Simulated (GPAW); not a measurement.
# Cost against accuracy in the optics of CaF2 (Fluorite)

Settings are changed, step by step, from a base run on CaF2 (Fluorite).

Method: DFT, LDA, plane-wave PAW (GPAW data sets), scalar-relativistic, RPA, optical limit, in GPAW 26.7.0.

Report form: the programs' logs are mostly left out.

## Step 1: Starting point

Symmetry: Fm-3m, No. 225, cubic system. Conventional cell: a = 5.462 Å, b = 5.462 Å, c = 5.462 Å, α = 90.00°, β = 90.00°, γ = 90.00°. Ca has 8 F at 2.37 Å nearest. Nearest to F lie 4 Ca at 2.37 Å. Farther neighbours and most contacts between anions are not listed.

Structure file:

```
Ca F
1.0
     0.00000    2.73100    2.73100
     2.73100    0.00000    2.73100
     2.73100    2.73100    0.00000
Ca F
1 2
Direct
  0.00000 0.00000 0.00000
  0.75000 0.75000 0.75000
  0.25000 0.25000 0.25000
```

## Step 2: Bands for the response

At the fixed density, many empty bands are solved on the mesh of the response, since the spectrum sums over them.

This step: DFT, LDA, plane-wave PAW (GPAW data sets), scalar-relativistic, bands at fixed density (GPAW 26.7.0).

nscf.py

```python
from ase.dft.bandgap import bandgap
from gpaw import GPAW, FermiDirac

calc = GPAW('gs.gpw').fixed_density(kpts={'size': (10, 10, 10), 'gamma': True}, nbands=50, convergence={'bands': 44},
                                    occupations=FermiDirac(0.001), txt='nscf.txt')
print('gap (eV)', bandgap(calc, output=None)[0])
print('direct gap (eV)', bandgap(calc, direct=True, output=None)[0])
print('top band over the Fermi level (eV)', min(calc.get_eigenvalues(kpt=k)[43] for k in range(len(calc.get_ibz_k_points()))) - calc.get_fermi_level())
calc.write('full.gpw', mode='all')
```

The run is started by

```console
OMP_NUM_THREADS=1 python nscf.py
```

It took 43 s on 1 thread of Arm Neoverse V1, shared host; peak memory 0.18 GiB.

Numbers from this step:

* gap on the k-mesh: 6.904 eV
* direct gap on the mesh: 7.152 eV

## Step 3: Dielectric function, RPA

Local fields let the induced charge screen the field inside the cell, which as a rule lowers ε, most along directions where the density is uneven.

This step: DFT, LDA, plane-wave PAW (GPAW data sets), scalar-relativistic, RPA, optical limit (GPAW 26.7.0).

df.py

```python
from gpaw.response.df import DielectricFunction

df = DielectricFunction('full.gpw', frequencies={'type': 'nonlinear', 'domega0': 0.03, 'omega2': 8},
                        ecut=50,
                        eta=0.15,
                        nbands=44,
                        txt='df.txt')
for direction in ['x']:
    df.get_dielectric_function(xc='RPA', direction=direction, filename=f'df_{direction}.csv')
```

The run is started by

```console
OMP_NUM_THREADS=1 python df.py
```

It took 8.2 s on 1 thread; peak memory 0.21 GiB.

Numbers from this step:

```
electronic dielectric constant ε∞, mean over x, y and z (by symmetry where fewer were run) : 2.260
main peak of Im epsilon, first axis                                                        : 10.10 eV
```

Values under the direct gap are tails of Lorentzian lines. Table of Im ε, E ∥ x by photon energy; read off at these points:

```tsv
photon energy (eV)	Im ε, E ∥ x
0.00	0
0.50	0.00120
1.00	0.00244
1.50	0.00375
2.00	0.00517
2.50	0.00675
3.00	0.00857
3.50	0.0107
4.00	0.0133
4.50	0.0166
5.00	0.0210
5.50	0.0271
6.00	0.0365
6.50	0.0537
7.00	0.112
7.50	0.443
8.00	0.617
8.50	0.695
9.00	0.911
9.50	2.58
10.00	4.21
10.10	4.41
10.50	4.35
11.00	2.98
11.50	2.52
12.00	2.06
12.50	1.45
13.00	0.813
13.50	0.396
```

The Im ε, E ∥ x has its highest peak at 10.1 eV. 

## Step 4: Scissors of 0.4 eV

A scissors shift moves all empty bands up rigidly, as a cheap stand-in for the quasiparticle correction.

Edit df.py of step 3 so:

```diff
@@ -6,2 +6,3 @@
                         nbands=44,
+                        eshift=0.4,
                         txt='df.txt')
```

The run is started by

```console
OMP_NUM_THREADS=1 python df.py
```

The job ended after 8.1 s (1 thread; peak memory 0.21 GiB).

Read-outs, printed or worked out from the files:

* electronic dielectric constant ε∞, mean over x, y and z (by symmetry where fewer were run): 2.225
* main peak of Im epsilon, first axis: 10.50 eV

The runs together. Im ε against photon energy; read off at these points:

```tsv
photon energy (eV)	base run	scissors of 0.4 eV
0.00	0	0
0.50	0.00120	0.00108
1.00	0.00244	0.00218
1.50	0.00375	0.00335
2.00	0.00517	0.00460
2.50	0.00675	0.00599
3.00	0.00857	0.00756
3.50	0.0107	0.00939
4.00	0.0133	0.0116
4.50	0.0166	0.0143
5.00	0.0210	0.0177
5.50	0.0271	0.0224
6.00	0.0365	0.0289
6.50	0.0537	0.0393
7.00	0.112	0.0596
7.50	0.443	0.146
8.00	0.617	0.408
8.50	0.695	0.697
9.00	0.911	0.751
9.50	2.58	1.01
10.00	4.21	2.95
10.10	4.41	3.19
10.50	4.35	4.39
11.00	2.98	4.30
11.50	2.52	2.84
12.00	2.06	2.42
12.50	1.45	2.03
13.00	0.813	1.23
13.50	0.396	0.709
```

ε∞ goes from 2.26 to 2.23 and the main peak goes from 10.1 to 10.5 eV, at about the same cost with the bands' step included (this step alone took 8.1 s, against 8.2 s).

## Step 5: Scissors of 0.8 eV

Edit df.py of step 4 so:

```diff
@@ -6,3 +6,3 @@
                         nbands=44,
-                        eshift=0.4,
+                        eshift=0.8,
                         txt='df.txt')
```

The run is started by

```console
OMP_NUM_THREADS=1 python df.py
```

The job ended after 8.1 s (1 thread; peak memory 0.21 GiB).

This step gave:

- electronic dielectric constant ε∞, mean over x, y and z (by symmetry where fewer were run): 2.192
- main peak of Im epsilon, first axis: 10.90 eV

The runs together. Table of Im ε by photon energy; read off at these points:

```tsv
photon energy (eV)	base run	scissors of 0.8 eV
0.00	0	0
0.50	0.00120	9.7e-4
1.00	0.00244	0.00196
1.50	0.00375	0.00300
2.00	0.00517	0.00412
2.50	0.00675	0.00534
3.00	0.00857	0.00671
3.50	0.0107	0.00829
4.00	0.0133	0.0101
4.50	0.0166	0.0124
5.00	0.0210	0.0152
5.50	0.0271	0.0188
6.00	0.0365	0.0237
6.50	0.0537	0.0309
7.00	0.112	0.0424
7.50	0.443	0.0670
8.00	0.617	0.183
8.50	0.695	0.388
9.00	0.911	0.669
9.50	2.58	0.837
10.00	4.21	1.26
10.10	4.41	1.57
10.50	4.35	3.20
10.88	3.22	4.41
11.00	2.98	4.32
11.50	2.52	3.98
12.00	2.06	2.70
12.50	1.45	2.30
13.00	0.813	1.93
13.50	0.396	1.06
```

ε∞ goes from 2.26 to 2.19 and the main peak goes from 10.1 to 10.9 eV, at about the same cost with the bands' step included (this step alone took 8.1 s, against 8.2 s).

## Step 6: Scissors of 1.2 eV

Edit df.py of step 5 so:

```diff
@@ -6,3 +6,3 @@
                         nbands=44,
-                        eshift=0.8,
+                        eshift=1.2,
                         txt='df.txt')
```

The run is started by

```console
OMP_NUM_THREADS=1 python df.py
```

Wall time 8.2 s (1 thread); peak memory 0.21 GiB.

Read-outs, printed or worked out from the files:

```
electronic dielectric constant ε∞, mean over x, y and z (by symmetry where fewer were run) : 2.161
main peak of Im epsilon, first axis                                                        : 11.30 eV
```

The runs together. The Im ε by photon energy; read off at these points:

```tsv
photon energy (eV)	base run	scissors of 1.2 eV
0.00	0	0
0.50	0.00120	8.8e-4
1.00	0.00244	0.00177
1.50	0.00375	0.00271
2.00	0.00517	0.00371
2.50	0.00675	0.00479
3.00	0.00857	0.00600
3.50	0.0107	0.00737
4.00	0.0133	0.00897
4.50	0.0166	0.0109
5.00	0.0210	0.0132
5.50	0.0271	0.0161
6.00	0.0365	0.0199
6.50	0.0537	0.0252
7.00	0.112	0.0329
7.50	0.443	0.0459
8.00	0.617	0.0769
8.50	0.695	0.243
9.00	0.911	0.431
9.50	2.58	0.635
10.00	4.21	0.913
10.10	4.41	0.934
10.50	4.35	1.57
11.00	2.98	3.44
11.33	2.56	4.40
11.50	2.52	4.31
12.00	2.06	3.49
12.50	1.45	2.59
13.00	0.813	2.16
13.50	0.396	1.82
```

ε∞ goes from 2.26 to 2.16 and the main peak goes from 10.1 to 11.3 eV, at about the same cost with the bands' step included (this step alone took 8.2 s, against 8.2 s).

## Step 7: Scissors of 1.6 eV

Edit df.py of step 6 so:

```diff
@@ -6,3 +6,3 @@
                         nbands=44,
-                        eshift=1.2,
+                        eshift=1.6,
                         txt='df.txt')
```

The run is started by

```console
OMP_NUM_THREADS=1 python df.py
```

Elapsed: 8.3 s, on 1 thread; peak memory 0.21 GiB.

This step gave:

| Property | Result |
| --- | --- |
| electronic dielectric constant ε∞, mean over x, y and z (by symmetry where fewer were run) | 2.132 |
| main peak of Im epsilon, first axis | 11.71 eV |

The runs together. Im ε against photon energy; read off at these points:

```tsv
photon energy (eV)	base run	scissors of 1.6 eV
0.00	0	0
0.50	0.00120	8.0e-4
1.00	0.00244	0.00161
1.50	0.00375	0.00245
2.00	0.00517	0.00335
2.50	0.00675	0.00432
3.00	0.00857	0.00539
3.50	0.0107	0.00660
4.00	0.0133	0.00798
4.50	0.0166	0.00960
5.00	0.0210	0.0116
5.50	0.0271	0.0140
6.00	0.0365	0.0170
6.50	0.0537	0.0210
7.00	0.112	0.0267
7.50	0.443	0.0351
8.00	0.617	0.0500
8.50	0.695	0.0910
9.00	0.911	0.353
9.50	2.58	0.499
10.00	4.21	0.643
10.10	4.41	0.698
10.50	4.35	0.934
11.00	2.98	2.03
11.50	2.52	3.78
11.71	2.28	4.41
12.00	2.06	4.36
12.50	1.45	3.18
13.00	0.813	2.55
13.50	0.396	2.08
```

ε∞ goes from 2.26 to 2.13 and the main peak goes from 10.1 to 11.7 eV, at about the same cost with the bands' step included (this step alone took 8.3 s, against 8.2 s).

## Step 8: Scissors of 2 eV

The gap is opened by hand; the transitions move up and the static response falls.

Edit df.py of step 7 so:

```diff
@@ -6,3 +6,3 @@
                         nbands=44,
-                        eshift=1.6,
+                        eshift=2.0,
                         txt='df.txt')
```

The run is started by

```console
OMP_NUM_THREADS=1 python df.py
```

The job ended after 8.1 s (1 thread; peak memory 0.21 GiB).

Read-outs, printed or worked out from the files:

```
electronic dielectric constant ε∞, mean over x, y and z (by symmetry where fewer were run) : 2.105
main peak of Im epsilon, first axis                                                        : 12.11 eV
```

The runs together. Im ε against photon energy; read off at these points:

```tsv
photon energy (eV)	base run	scissors of 2 eV
0.00	0	0
0.50	0.00120	7.3e-4
1.00	0.00244	0.00146
1.50	0.00375	0.00223
2.00	0.00517	0.00304
2.50	0.00675	0.00391
3.00	0.00857	0.00487
3.50	0.0107	0.00593
4.00	0.0133	0.00714
4.50	0.0166	0.00854
5.00	0.0210	0.0102
5.50	0.0271	0.0122
6.00	0.0365	0.0147
6.50	0.0537	0.0179
7.00	0.112	0.0222
7.50	0.443	0.0282
8.00	0.617	0.0375
8.50	0.695	0.0547
9.00	0.911	0.113
9.50	2.58	0.437
10.00	4.21	0.617
10.10	4.41	0.704
10.50	4.35	0.694
11.00	2.98	0.918
11.50	2.52	2.57
12.00	2.06	4.20
12.10	2.03	4.40
12.50	1.45	4.36
13.00	0.813	2.98
13.50	0.396	2.52
```

ε∞ goes from 2.26 to 2.10 and the main peak goes from 10.1 to 12.1 eV, at about the same cost with the bands' step included (this step alone took 8.1 s, against 8.2 s).

## Step 9: The ladder

Times include the step that made the bands; memory is that of the last step alone.

Times are for 1 thread of Arm Neoverse V1, shared host. The runs compared:

```tsv
no.	run	electronic dielectric constant ε∞, mean over x, y and z (by symmetry where fewer were run)	main peak of Im epsilon, first axis (eV)	time	memory (GiB)
1	dielectric function, RPA	2.260	10.10	51 s	0.21
2	scissors of 0.4 eV	2.225	10.50	51 s	0.21
3	scissors of 0.8 eV	2.192	10.90	51 s	0.21
4	scissors of 1.2 eV	2.161	11.30	51 s	0.21
5	scissors of 1.6 eV	2.132	11.71	51 s	0.21
6	scissors of 2 eV	2.105	12.11	51 s	0.21
```

## Step 10: Results

```yaml
electronic_dielectric_constant_eps_infinity_mean_over_x_y_and_z_by_symmetry_where_fewer_were_run_rpa: 2.26
main_peak_of_im_epsilon_first_axis: 10.1 eV
```

In words: ε∞ moves most in “scissors of 2 eV” (-7 %), “scissors of 1.6 eV” (-6 %) and “scissors of 1.2 eV” (-4 %). On the mesh the gap is 6.90 eV and the least direct gap 7.15 eV, so on this mesh the band edges lie at different points. Across the runs of step 9 the electronic dielectric constant ε∞, mean over x, y and z (by symmetry where fewer were run) runs from 2.10 (scissors of 2 eV) to 2.26 (dielectric function, RPA). Excitons and phonon-assisted transitions are missing; LDA gaps are as a rule too small, which pulls the onset down and ε∞ up. The sum runs over mesh points, so small or evenly spaced maxima can still be ripples of the mesh. In this version of GPAW the matrix elements of the optical limit are incomplete, which can lower ε − 1 by up to a tenth where first-row anions or d states rule, and shift it by more in d metals.

[Machine, clock and banner lines and Python warnings are left out of the logs.]

[Logs are printed without paths, hosts, clocks, repeated set-up lines and the standing remarks that a program may print on its own settings, such as how far it seeks lower states.]

[Hosts, paths, dates, database ids (printed as entryN), source tags and the programs' standing remarks are cut or masked in the printed files.]
